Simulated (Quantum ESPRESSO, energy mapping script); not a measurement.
### MnPt: energy mapping under PBE, QE, GBRV

The structure is tetragonal, space group P4/mmm (No. 123). The conventional cell has a = 2.830 Å, b = 2.830 Å, c = 3.660 Å, α = 90.00°, β = 90.00°, γ = 90.00°. Mn has 8 Pt at 2.71 Å and 4 Mn at 2.83 Å nearest. Nearest to Pt lie 8 Mn at 2.71 Å and 4 Pt at 2.83 Å. Farther neighbours are not listed.

```
method                                                          : PBE, GBRV potentials (and 1 further level or step)
program                                                         : Quantum ESPRESSO 7.5 and energy mapping script 1
settings of one run                                             : cutoff 612.26 eV, 9×8×8 k-mesh, Fermi-Dirac occupations, smearing width 0.1 eV, collinear spin, GBRV 1.5 ultrasoft, starting moments 3.5 -3.5 0 0 μB
notes                                                           : Level: PBE, Quantum ESPRESSO with GBRV potentials. Isotropic strain to volume × 1. The state is antiferromagnetic; only a few collinear orders were tried. Couplings are for E = −Σ J e·e over ordered pairs of unit vectors. Every order is gapless on its mesh at this level. In a metal exchange reaches farther, and a short model of fixed moments is less apt.
lowest order tried                                              : compensated +− in cell C
largest fitted value (a combination of shells), Mn–Mn at 2.83 Å : -36.3 meV
```

Of the orders tried, MnPt prefers the order “compensated +− in cell C” under PBE, QE, GBRV, with 4 of 4 neighbours at 2.83 Å, 0 of 2 neighbours at 3.66 Å and 0 of 4 neighbours at 4.00 Å opposed. The largest fitted value is -36 meV, at 2.83 Å. It is a combination of shells that these orders cannot split, so neither its size nor its sign can be laid on that pair alone.

### MnPt: energy mapping under PBE, QE, GBRV (isotropic strain to volume × 0.94)

Symmetry: P4/mmm, No. 123, tetragonal system. The conventional cell has a = 2.772 Å, b = 2.772 Å, c = 3.585 Å, α = 90.00°, β = 90.00°, γ = 90.00°. Nearest to Mn lie 8 Pt at 2.66 Å and 4 Mn at 2.77 Å. Nearest to Pt lie 8 Mn at 2.66 Å and 4 Pt at 2.77 Å. Farther neighbours are not listed.

```
method                                                          : PBE, GBRV potentials (and 1 further level or step)
program                                                         : Quantum ESPRESSO 7.5 and energy mapping script 1
settings of one run                                             : cutoff 612.26 eV, 9×8×8 k-mesh, Fermi-Dirac occupations, smearing width 0.1 eV, collinear spin, GBRV 1.5 ultrasoft, starting moments 3.5 -3.5 0 0 μB
notes                                                           : Level: PBE, Quantum ESPRESSO with GBRV potentials. Isotropic strain to volume × 0.94. The state is antiferromagnetic; only a few collinear orders were tried. Couplings are for E = −Σ J e·e over ordered pairs of unit vectors. Every order is gapless on its mesh at this level. In a metal exchange reaches farther, and a short model of fixed moments is less apt.
lowest order tried                                              : compensated +− in cell C
largest fitted value (a combination of shells), Mn–Mn at 2.77 Å : -41.9 meV
```

Of the orders tried, MnPt (isotropic strain to volume × 0.94) prefers the order “compensated +− in cell C” under PBE, QE, GBRV, with 4 of 4 neighbours at 2.77 Å, 0 of 2 neighbours at 3.58 Å and 0 of 4 neighbours at 3.92 Å opposed. The largest fitted value is -42 meV, at 2.77 Å. It is a combination of shells that these orders cannot split, so neither its size nor its sign can be laid on that pair alone.

Measured cost of this study's runs, whether or not they are used above (Quantum ESPRESSO's pw.x, SCF, PBE, spin-polarised, MnPt, 4 atoms, cutoff 612.3 eV), all on 8 MPI ranks of Arm Neoverse V2, shared host:

| k-mesh | runs | wall time |
| --- | --- | --- |
| 12×8×8 | 4 | 66 to 79 s each |
| 12×12×5 | 4 | 39 to 44 s each |
| 9×8×8 | 4 | 27 to 39 s each |
| 9×9×9 | 4 | 33 to 46 s each |
| 12×9×6 | 4 | 58 to 69 s each |

[Logs and program files are shortened in this print: banners, set-up blocks, solver, clock and traceback lines can be left out without a mark of their own.]

[Logs are printed without paths, hosts, clocks, repeated set-up lines and the standing remarks that a program may print on its own settings, such as how far it seeks lower states.]

[Hosts, paths, dates, database ids (printed as entryN), source tags and the programs' standing remarks are cut or masked in the printed files.]

[Where a cell is said to come from a database of computed structures, the database is the Materials Project.]
